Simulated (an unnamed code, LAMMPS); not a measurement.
# Glassy 50SiO2-21ZnO-29CaO (mol %) (140 atoms): a short ab initio trajectory

How do the atoms of glassy 50SiO2-21ZnO-29CaO (mol %) (140 atoms) move, and what local order do they keep?

Method: Kohn-Sham DFT, PBE, PAW (set soft_2), plane waves, in the unnamed code.

## 1. The starting structure

The cell holds 140 atoms: 28 Si, 12 Zn, 16 Ca and 84 O. Its edges and angles: a = 12.516 Å, b = 12.516 Å, c = 12.516 Å, α = 90.0°, β = 90.0°, γ = 90.0°. 140 atoms (28 Si, 12 Zn, 16 Ca, 84 O) placed at random at 2.99 g/cm³, melted at 4000 K for 10 ps at fixed volume with the Morse and Coulomb pair potential with partial charges (Pedone, Malavasi, Menziani, Cormack and Segre, J. Phys. Chem. B 110, 11780 (2006)). Quenched from 4000 K to 300 K at 25 K/ps and fixed volume, held 10 ps at zero pressure, then minimised at fixed cell.

What the set-up can't give: The quench rate of 25 K/ps far exceeds what a furnace or splat quench reaches, so expect more defects and frozen-in strain than in a real sample. The starting topology of bonds comes from the classical model. Sampling is at Γ alone, for a cell whose shortest periodic width is 13 Å.

## 2. The classical run that made the cell

A classical potential supplies the starting structure, since it reaches far longer times than DFT.

This step: classical MD, Morse and Coulomb pair potential with partial charges (Pedone, Malavasi, Menziani, Cormack and Segre, J. Phys. Chem. B 110, 11780 (2006)) (LAMMPS 22 Jul 2025 - Update 4).

Input file in.lmp:

```
# melt-quench of Si28Zn12Ca16O84
units metal
atom_style charge
boundary p p p
region box block 0 12.5492 0 12.5492 0 12.5492
create_box 4 box
mass 1 28.0850   # Si
mass 2 65.3800   # Zn
mass 3 40.0780   # Ca
mass 4 15.9990   # O
create_atoms 1 random 28 261959 NULL overlap 1.5 maxtry 2000
create_atoms 2 random 12 261966 NULL overlap 1.5 maxtry 2000
create_atoms 3 random 16 261973 NULL overlap 1.5 maxtry 2000
create_atoms 4 random 84 261980 NULL overlap 1.5 maxtry 2000
pair_style hybrid/overlay pedone 5.5 coul/long 8.0
pair_coeff * * coul/long
pair_coeff 1 4 pedone 0.340554 2.006700 2.100000 1   # Si-O
pair_coeff 2 4 pedone 0.001221 3.150679 2.851850 1   # Zn-O
pair_coeff 3 4 pedone 0.030211 2.241334 2.923245 5   # Ca-O
pair_coeff 4 4 pedone 0.042395 1.379316 3.618701 22   # O-O
set type 1 charge 2.4
set type 2 charge 1.2
set type 3 charge 1.2
set type 4 charge -1.2
kspace_style pppm 1.0e-4
neigh_modify delay 0 every 1 check yes
thermo_style custom step time temp pe press density
thermo_modify norm yes
timestep 0.002
thermo 100
min_style cg
minimize 1e-4 1e-4 200 2000
reset_timestep 0
velocity all create 4000 261960 mom yes dist gaussian
# [... 14 lines left out ...]
thermo 1666
fix md all npt temp 300 300 0.2 iso 0 0 2
run 5000 post no
unfix md
thermo 100
min_style cg
minimize 0 1e-3 2000 20000
write_dump all custom glass.dump id type xs ys zs modify sort id
```

Run with:

```sh
$ lmp -in in.lmp -log none -nocite
```

Numbers of over 12 decimals in the logs are rounded to 6 here.

Output:

```text
LAMMPS (22 Jul 2025 - Update 4)
Created orthogonal box = (0 0 0) to (12.5492 12.5492 12.5492)
Created 28 atoms
Created 12 atoms
Created 16 atoms
Created 84 atoms
PPPM initialization ...
  G vector (1/distance) = 0.38984147
  grid = 15 15 15
  estimated relative force accuracy = 3.6529283e-05
   Step          Time           Temp          PotEng         Press         Density
         0   0              0             -1.8127195      648951.65      2.9879642
       100   0.2            0             -13.530152     -10268.34       2.9879642
       103   0.206          0             -13.533947     -9736.639       2.9879642
103 steps with 140 atoms
Minimization stats:
  Stopping criterion = energy tolerance
  Energy initial, next-to-last, final =
     -1.81271949155381  -13.5330252428044  -13.5339470383869
  Force two-norm initial, final = 354.84215 2.6684711
  Iterations, force evaluations = 103 135
[... 12 lines left out ...]
[... 2 lines left out ...]
5000 steps with 140 atoms
   Step          Time           Temp          PotEng         Press         Density
[... 12 lines left out ...]
74000 steps with 140 atoms
   Step          Time           Temp          PotEng         Press         Density
[... 3 lines left out ...]
     84966   169.932        263.92037     -13.663831     -8372.3595      2.9957384
     85000   170            285.44779     -13.667104     -6072.36        3.0116269
5000 steps with 140 atoms
   Step          Time           Temp          PotEng         Press         Density
     85000   170            285.44779     -13.667104     -6072.4268      3.0116269
     85019   170.038        285.44779     -13.704387     -6348.1887      3.0116269
19 steps with 140 atoms
Minimization stats:
  Stopping criterion = linesearch alpha is zero
  Energy initial, next-to-last, final =
     -13.6671036596482  -13.7043872521684  -13.7043872521684
  Force two-norm initial, final = 15.193133 0.50703579
  Iterations, force evaluations = 19 71
```

## 3. Dynamics started at 600 K

A Nosé–Hoover thermostat steers the temperature while disturbing the dynamics little. The time step is 1.0 fs.

Input file input.yaml:

```yaml
crystal:
  lattice:
    - [12.51625, 0.0, 0.0]
    - [0.0, 12.51625, 0.0]
    - [0.0, 0.0, 12.51625]
  atoms:
    - { symbol: Si, position: [0.54036, 0.27273, 0.44737] }
    - { symbol: Si, position: [0.48401, 0.5898, 0.10808] }
    - { symbol: Si, position: [0.13048, 0.70167, 0.22397] }
    - { symbol: Si, position: [0.92487, 0.43636, 0.94923] }
    - { symbol: Si, position: [0.1187, 0.15972, 0.16228] }
    - { symbol: Si, position: [0.2045, 0.17221, 0.40084] }
    - { symbol: Si, position: [0.99843, 0.01109, 0.74878] }
    - { symbol: Si, position: [0.98246, 0.21966, 0.50892] }
    - { symbol: Si, position: [0.49009, 0.91902, 0.39836] }
    - { symbol: Si, position: [0.7481, 0.13171, 0.47242] }
    - { symbol: Si, position: [0.46882, 0.49753, 0.50003] }
    - { symbol: Si, position: [0.37278, 0.55621, 0.72648] }
    - { symbol: Si, position: [0.6765, 0.22607, 0.10092] }
    - { symbol: Si, position: [0.75458, 0.42526, 0.75999] }
    - { symbol: Si, position: [0.9451, 0.66687, 0.04958] }
    - { symbol: Si, position: [0.46237, 0.90725, 0.00577] }
    - { symbol: Si, position: [0.01737, 0.4496, 0.39946] }
    - { symbol: Si, position: [0.80597, 0.94328, 0.31959] }
    - { symbol: Si, position: [0.27249, 0.8217, 0.48702] }
    - { symbol: Si, position: [0.61205, 0.69436, 0.43213] }
    - { symbol: Si, position: [0.24516, 0.40355, 0.47756] }
    - { symbol: Si, position: [0.05298, 0.80016, 0.88383] }
    - { symbol: Si, position: [0.88578, 0.10695, 0.15795] }
    - { symbol: Si, position: [0.12197, 0.62996, 0.70613] }
    - { symbol: Si, position: [0.74352, 0.74392, 0.64557] }
    - { symbol: Si, position: [0.55513, 0.06011, 0.82512] }
    - { symbol: Si, position: [0.22999, 0.12386, 0.79778] }
    - { symbol: Si, position: [0.35975, 0.44687, 0.9491] }
    - { symbol: Zn, position: [0.82996, 0.17508, 0.6958] }
    - { symbol: Zn, position: [0.49615, 0.35242, 0.20638] }
    - { symbol: Zn, position: [0.13336, 0.63992, 0.4612] }
    - { symbol: Zn, position: [0.9145, 0.56586, 0.61148] }
    [... 102 atom lines left out ...]
    - { symbol: O, position: [0.23704, 0.44751, 0.97856] }
    - { symbol: O, position: [0.78796, 0.47494, 0.64798] }
    - { symbol: O, position: [0.2979, 0.8586, 0.60645] }
    - { symbol: O, position: [0.16766, 0.25793, 0.09852] }
    - { symbol: O, position: [0.70762, 0.23104, 0.97615] }
    - { symbol: O, position: [0.7186, 0.91244, 0.23479] }
kpoints:
  mp_grid: { grid: [1, 1, 1] }
hamiltonian:
  xc: pbe
scf:
  occupations: { method: fixed }
output:
  forces: true
  stress: true
md:
  timestep: 1.0
  n_steps: 75
  ensemble: nvt_nose_hoover
  temperature: 600
  initial_velocities: maxwell_boltzmann
  seed: 8347
```

Run with:

```sh
$ dft run input.yaml --threads 4 --pin off --max-ram 8192MiB --backend cpu --events-out ev --progress --plain --runs-dir out
```

Output:

```text
Warning: md: disabling space-group detection — thermal motion breaks the input geometry's symmetry, so no spatial operation reduces the k-mesh or symmetrises the density; time reversal is kept, so that k and −k are solved as one point where they differ and the mesh holds both, and exact exchange and, on two spinor components, a DFT+U term hold to it where the run has them: [...]
Warning: output.stress: scf.convergence.dr2_threshold = 1e-7 eV (the SCF's general default) is looser than the 1.08e-8 eV advised for a printed stress (1e-10 eV for each atom of the cell: 140, of which 108 are counted). What an SCF threshold leaves in a stress goes as its square root, and in the free energy as the threshold itself, and one threshold admits the most on a small cell: [...]
Engine: dft, aarch64-unknown-linux-gnu
Pseudopotentials: kind: paw
Pseudopotential: Si, paw, valence charge 4, recommended cutoff 420 eV (normal), Si.paw
Pseudopotential: Zn, paw, valence charge 12, recommended cutoff 420 eV (normal), Zn.paw
Pseudopotential: Ca, paw, valence charge 10, recommended cutoff 420 eV (normal), Ca.paw
Pseudopotential: O, paw, valence charge 6, recommended cutoff 420 eV (normal), O.paw
Functional definition: PBE
  parameter kappa = 0.804
  parameter beta = 0.066725
  exchange = pbe_x(kappa = kappa, mu = beta*pi^2/3)
  correlation = pbe_c(beta = beta)
Crystal: 140 atoms, lattice volume = 1960.752 Å³
Basis set: ecut = 420 eV, 38401 PW (Γ), exchange–correlation on 180×180×180 points (8 copies of the dense FFT grid, shifted against one another)
Bands: 600, of which v1, the nominal top of the filled ones, is band 460 counted from 1 (459 counted from 0)
Symmetry: 1 space group operations
k-points: 1
Non-local potential: Si, projectors of the file, l = 0: 2, l = 1: 2, l = 2: 2
Non-local potential: Zn, projectors of the file, l = 0: 2, l = 1: 2, l = 2: 3, l = 3: 1
Non-local potential: Ca, projectors of the file, l = 0: 3, l = 1: 2, l = 2: 2
Non-local potential: O, projectors of the file, l = 0: 2, l = 1: 2, l = 2: 1
PAW form: soft (Blöchl's): semilocal exchange-correlation on the pseudo side does not see the compensation charge
PAW one-centre angular grid: Si, 110 points (default); XC on 64 Gauss nodes
PAW one-centre angular grid: Zn, 590 points (default); XC on 64 Gauss nodes
PAW one-centre angular grid: Ca, 110 points (default); XC on 64 Gauss nodes
PAW one-centre angular grid: O, 110 points (default); XC on 64 Gauss nodes
Initial density: superposition of atomic densities (neutral atoms: chi_scale 0, normalization atom), corrected by the library's trained network
Initial wavefunctions: pseudopotential atomic-orbital guess
Functional: x = pbe(κ = 0.804, μ = 0.219515), c = pbe(β = 0.066725)
SCF iter   1: F=—  HF=-134514.872716 eV  |F-HF|=—  |Δ(HF+E_count)|=         —  Δρ=2.08e-3  dr2=1.39e-1  ethr=1.77e-3  ⟨swp⟩=6.0  Hψ=2035  notcnv=0  defer=138
preconditioner: auto → Resta (q_TF=auto, 2.405 Å⁻¹)  ε∞=3.6  [insulator: Δε(μ)=2.934 eV  Ē_g=15.492 eV  n_scr=460 (ndim 8)  ℏωp=25.0 eV  f_vac=0.140  ε∞_Penn≈3.6]
SCF iter   2: F=—  HF=-134514.874427 eV  |F-HF|=—  |Δ(HF+E_count)|=   1.71e-3  Δρ=1.09e-3  dr2=3.52e-2  ethr=1.52e-5  ⟨swp⟩=3.0  Hψ=982  notcnv=0  defer=138
SCF iter   3: F=—  HF=-134514.875012 eV  |F-HF|=—  |Δ(HF+E_count)|=   5.85e-4  Δρ=5.35e-4  dr2=1.14e-2  ethr=3.83e-6  ⟨swp⟩=2.0  Hψ=793  notcnv=0  defer=138
SCF iter   4: F=—  HF=-134514.874067 eV  |F-HF|=—  |Δ(HF+E_count)|=   9.45e-4  Δρ=2.27e-4  dr2=1.20e-3  ethr=1.24e-6  ⟨swp⟩=2.0  Hψ=790  notcnv=0  defer=138
SCF iter   5: F=—  HF=-134514.874087 eV  |F-HF|=—  |Δ(HF+E_count)|=   2.04e-5  Δρ=1.33e-4  dr2=3.68e-4  ethr=1.30e-7  ⟨swp⟩=3.0  Hψ=791  notcnv=0  defer=138
SCF iter   6: F=—  HF=-134514.874116 eV  |F-HF|=—  |Δ(HF+E_count)|=   2.90e-5  Δρ=4.75e-5  dr2=4.55e-5  ethr=4.00e-8  ⟨swp⟩=3.0  Hψ=787  notcnv=0  defer=138
SCF iter   7: F=—  HF=-134514.879308 eV  |F-HF|=—  |Δ(HF+E_count)|=   5.19e-3  Δρ=2.03e-5  dr2=8.33e-6  ethr=4.95e-9  ⟨swp⟩=3.0  Hψ=1517  notcnv=0  defer=138
SCF iter   8: F=—  HF=-134514.879313 eV  |F-HF|=—  |Δ(HF+E_count)|=   4.82e-6  Δρ=9.04e-6  dr2=1.84e-6  ethr=9.05e-10  ⟨swp⟩=2.0  Hψ=795  notcnv=0  defer=138
SCF iter   9: F=—  HF=-134514.879315 eV  |F-HF|=—  |Δ(HF+E_count)|=   1.73e-6  Δρ=4.22e-6  dr2=3.16e-7  ethr=2.00e-10  ⟨swp⟩=2.0  Hψ=896  notcnv=0  defer=138
SCF iter  10: F=-134514.879315 eV  HF=-134514.879315 eV  |F-HF|=3.48e-8  |Δ(HF+E_count)|=   9.39e-8  Δρ=1.67e-6  dr2=5.45e-8  ethr=1.09e-11  ⟨swp⟩=4.0  Hψ=1829  notcnv=0
SCF 1 converged in 10 iterations: F = -134514.879315 eV  dr2 = 5.45e-8
  greatest PAW one-centre occupation: 0.995 electrons in one spin orbital (limit 2), on the Ca atom at site 54 (counted from 0), in its partial waves of l = 0
md step     0: t =     0.00 fs  T =   600.0 K  F+E_penalty+E_count = -134514.87931476 eV  E_kin = 10.780284 eV  conserved = -134504.09903085 eV  P_inst = 4.9732 GPa  (10 SCF iters)
[...]
md step     1: t =     1.00 fs  T =   603.2 K  F+E_penalty+E_count = -134514.93678014 eV  E_kin = 10.837343 eV  conserved = -134504.09943571 eV  P_inst = 4.8847 GPa  (9 SCF iters)
[...]
md step    10: t =    10.00 fs  T =   561.9 K  F+E_penalty+E_count = -134514.19008787 eV  E_kin = 10.095556 eV  conserved = -134504.09582380 eV  P_inst = 1.4530 GPa  (9 SCF iters)
md step    11: t =    11.00 fs  T =   557.5 K  F+E_penalty+E_count = -134514.11203611 eV  E_kin = 10.017111 eV  conserved = -134504.09681645 eV  P_inst = 0.9393 GPa  (4 SCF iters)
md step    12: t =    12.00 fs  T =   550.8 K  F+E_penalty+E_count = -134513.99108066 eV  E_kin = 9.896604 eV  conserved = -134504.09710477 eV  P_inst = 0.4463 GPa  (4 SCF iters)
md step    13: t =    13.00 fs  T =   541.4 K  F+E_penalty+E_count = -134513.82033465 eV  E_kin = 9.727257 eV  conserved = -134504.09659456 eV  P_inst = -0.0148 GPa  (4 SCF iters)
md step    14: t =    14.00 fs  T =   529.5 K  F+E_penalty+E_count = -134513.60516982 eV  E_kin = 9.514333 eV  conserved = -134504.09541549 eV  P_inst = -0.4357 GPa  (4 SCF iters)
md step    15: t =    15.00 fs  T =   516.1 K  F+E_penalty+E_count = -134513.36140380 eV  E_kin = 9.273381 eV  conserved = -134504.09385979 eV  P_inst = -0.8109 GPa  (4 SCF iters)
md step    16: t =    16.00 fs  T =   502.4 K  F+E_penalty+E_count = -134513.11093600 eV  E_kin = 9.025963 eV  conserved = -134504.09229452 eV  P_inst = -1.1371 GPa  (4 SCF iters)
md step    17: t =    17.00 fs  T =   489.5 K  F+E_penalty+E_count = -134512.87620242 eV  E_kin = 8.794200 eV  conserved = -134504.09106085 eV  P_inst = -1.4128 GPa  (4 SCF iters)
md step    18: t =    18.00 fs  T =   478.4 K  F+E_penalty+E_count = -134512.67489959 eV  E_kin = 8.595576 eV  conserved = -134504.09040078 eV  P_inst = -1.6372 GPa  (3 SCF iters)
md step    19: t =    19.00 fs  T =   469.7 K  F+E_penalty+E_count = -134512.51619421 eV  E_kin = 8.439184 eV  conserved = -134504.09041274 eV  P_inst = -1.8097 GPa  (4 SCF iters)
md step    20: t =    20.00 fs  T =   463.3 K  F+E_penalty+E_count = -134512.39919489 eV  E_kin = 8.324219 eV  conserved = -134504.09103519 eV  P_inst = -1.9299 GPa  (9 SCF iters)
md step    21: t =    21.00 fs  T =   458.7 K  F+E_penalty+E_count = -134512.31385258 eV  E_kin = 8.240844 eV  conserved = -134504.09207583 eV  P_inst = -1.9970 GPa  (4 SCF iters)
md step    22: t =    22.00 fs  T =   454.9 K  F+E_penalty+E_count = -134512.24387987 eV  E_kin = 8.173056 eV  conserved = -134504.09326359 eV  P_inst = -2.0110 GPa  (4 SCF iters)
md step    23: t =    23.00 fs  T =   451.0 K  F+E_penalty+E_count = -134512.17087989 eV  E_kin = 8.102753 eV  conserved = -134504.09431263 eV  P_inst = -1.9725 GPa  (4 SCF iters)
[...]
md step    68: t =    68.00 fs  T =   514.2 K  F+E_penalty+E_count = -134512.66830009 eV  E_kin = 9.238720 eV  conserved = -134504.09559173 eV  P_inst = 2.8632 GPa  (4 SCF iters)
md step    69: t =    69.00 fs  T =   515.5 K  F+E_penalty+E_count = -134512.66714413 eV  E_kin = 9.262372 eV  conserved = -134504.09492739 eV  P_inst = 2.9312 GPa  (3 SCF iters)
md step    70: t =    70.00 fs  T =   515.7 K  F+E_penalty+E_count = -134512.64468806 eV  E_kin = 9.264882 eV  conserved = -134504.09415504 eV  P_inst = 2.9585 GPa  (9 SCF iters)
md step    71: t =    71.00 fs  T =   515.3 K  F+E_penalty+E_count = -134512.61264419 eV  E_kin = 9.257776 eV  conserved = -134504.09340244 eV  P_inst = 2.9426 GPa  (4 SCF iters)
md step    72: t =    72.00 fs  T =   514.9 K  F+E_penalty+E_count = -134512.58217148 eV  E_kin = 9.252062 eV  conserved = -134504.09279541 eV  P_inst = 2.8819 GPa  (4 SCF iters)
md step    73: t =    73.00 fs  T =   515.2 K  F+E_penalty+E_count = -134512.56194039 eV  E_kin = 9.256321 eV  conserved = -134504.09242288 eV  P_inst = 2.7764 GPa  (4 SCF iters)
md step    74: t =    74.00 fs  T =   516.2 K  F+E_penalty+E_count = -134512.55676479 eV  E_kin = 9.275352 eV  conserved = -134504.09231406 eV  P_inst = 2.6281 GPa  (4 SCF iters)
[...]
md step    75: t =    75.00 fs  T =   518.1 K  F+E_penalty+E_count = -134512.56704661 eV  E_kin = 9.309593 eV  conserved = -134504.09245477 eV  P_inst = 2.4403 GPa  (9 SCF iters)
SCF converged after 9 iterations
Free energy (F): -134512.567047 eV
Harris-Foulkes:  -134512.567047 eV  (|F-HF|=1.50e-8)
Internal energy: -134512.567047 eV  (E = F + TS)
E sigma→0 (E₀):  -134512.567047 eV
Fermi energy:    4.521207 eV
--- Per-component energies (eV) ---
  E_band       = -4197.010088
  E_kinetic    = 22197.309227
  E_local      = -78684.983576  (includes V_loc(G=0)·N_el)
  E_nonlocal   = 13166.278686
  E_hartree    = 30403.056464
  E_xc         = -11646.372152
  E_vxc        = -12662.106405  (∫ρ·V_xc dr)
  E_paw        = -63413.183919  (= ΣΔE_a)
  E_vpaw       = -9019.824518  (= ΣTr[D̂ρ^β])
  E_aug_tail   = 0.206605  (compensation charges beyond the density's cutoff)
  E_ewald      = -46534.878381
  E_smearing   = -0.000000  (= −TS)
  E_closure    = -0.000000  (closes the sum)
  Σ components = -134512.567047   (vs F -134512.567047, Δ=0.00e0)
--- Forces (eV/Å), atoms counted from 1 ---
  atom   1  Si     1.97920506     0.54024785    -1.17031257
  atom   2  Si    -0.79514353     0.11072326    -0.82309648
  atom   3  Si    -1.08571704    -2.71689578    -2.00164030
  atom   4  Si    -2.25293377     1.14599892     0.22163734
  atom   5  Si     0.34093337    -0.23207150     1.31378089
  atom   6  Si    -2.09995913    -0.43341584     3.11642926
  atom   7  Si     2.52362186    -1.14487881    -1.18209052
  atom   8  Si    -0.34150816     1.79238197     1.60339036
  atom   9  Si    -2.84399748     1.85230691     0.32437258
  atom  10  Si    -0.90267153     1.19457102     1.99788475
  atom  11  Si    -0.70433364    -1.06831983    -0.14158610
  atom  12  Si     2.87057501     0.37031488     2.53630339
  atom  13  Si    -1.32997311     0.39227927     2.33444949
  atom  14  Si     3.27803367    -0.53247509     1.81318825
[...]
atom 139  O      1.06827598    -0.85963928    -1.00077780
  atom 140  O     -0.66319187    -0.55971809    -0.61198236
  max |Σ_I F_I| component: 8.49e-5 eV/Å
--- Stress (GPa, compression-positive) ---
        2.032107       0.931830      -0.178137
        0.931830       2.298784       0.286752
       -0.178137       0.286751       1.457642
  P = ⅓ Tr σ = 1.9295 GPa (19.295 kbar)
--- MD trajectory: 75 steps, t = 0.0 → 75.0 fs ---
  final state: T = 518.1 K   F+E_penalty+E_count = -134512.56704661 eV   E_kin = 9.309593 eV
  conserved energy: peak-to-peak 1.025e-2 eV (7.319e-5 eV/atom) over 75.0 fs
```

It took 26 min on 4 threads of Arm Neoverse V2, shared host; peak memory 3.2 GiB.

The program notes that the SCF threshold is loose for the stress and it switched symmetry off.

Rows from the run:

```csv
time (fs),T (K),potential (meV/atom),conserved (meV/atom)
0.0,600,0.0,0.00
5.0,584,2.1,0.04
10.0,562,4.9,0.02
15.0,516,10.8,0.04
20.0,463,17.7,0.06
25.0,440,20.9,0.03
30.0,397,26.6,0.07
35.0,412,24.9,0.04
40.0,451,20.3,0.03
45.0,472,18.1,0.04
50.0,475,18.3,0.03
55.0,448,22.4,0.05
60.0,448,23.0,0.06
65.0,499,17.3,0.02
70.0,516,16.0,0.03
75.0,518,16.5,0.05
```

Mean square displacement from the first frame to the last: Si 0.023 Å², Zn 0.083 Å², Ca 0.066 Å², O 0.053 Å².

Table of mean square displacement by time lag:

```csv
time lag (fs),Ca (Å²),O (Å²),Si (Å²),Zn (Å²)
1.0,2.7e-5,7.3e-5,4.5e-5,2.3e-5
4.0,4.2e-4,0.00113,7.0e-4,3.6e-4
5.0,6.6e-4,0.00175,0.00108,5.6e-4
8.0,0.00167,0.00426,0.00262,0.00143
11.0,0.00310,0.00750,0.00457,0.00267
14.0,0.00492,0.0111,0.00670,0.00425
16.0,0.00634,0.0136,0.00810,0.00549
19.0,0.00873,0.0171,0.0101,0.00761
22.0,0.0114,0.0204,0.0117,0.0100
24.0,0.0133,0.0223,0.0126,0.0118
27.0,0.0164,0.0249,0.0137,0.0146
30.0,0.0197,0.0272,0.0144,0.0176
33.0,0.0231,0.0292,0.0149,0.0209
34.0,0.0243,0.0299,0.0151,0.0220
38.0,0.0290,0.0325,0.0155,0.0268
```

Over the second half of 75 fs the temperature averages 476 K, rising from about 459 to 515 K (means over the first and last quarter of that half). The conserved energy stays within 0.073 meV/atom, peak to peak. From first frame to last Zn has the largest mean square displacement, 0.083 Å² at the end; the farthest move is 0.58 Å. The mean temperature of 476 K lies well off the 600 K of the input, so the thermostat hasn't yet brought the run to equilibrium. The count of bonds goes from 241 in the first frame to 239 in the last, by one set of cutoffs: 6 pairs passed out of them and 4 came within. The run spans 0.07 ps, too short for its means to be equilibrium values.

(Continued in part 2 of 2.)

[Logs are printed without paths, hosts, clocks, repeated set-up lines and the standing remarks that a program may print on its own settings, such as how far it seeks lower states.]

[Hosts, paths, dates, database ids (printed as entryN), source tags and the programs' standing remarks are cut or masked in the printed files.]
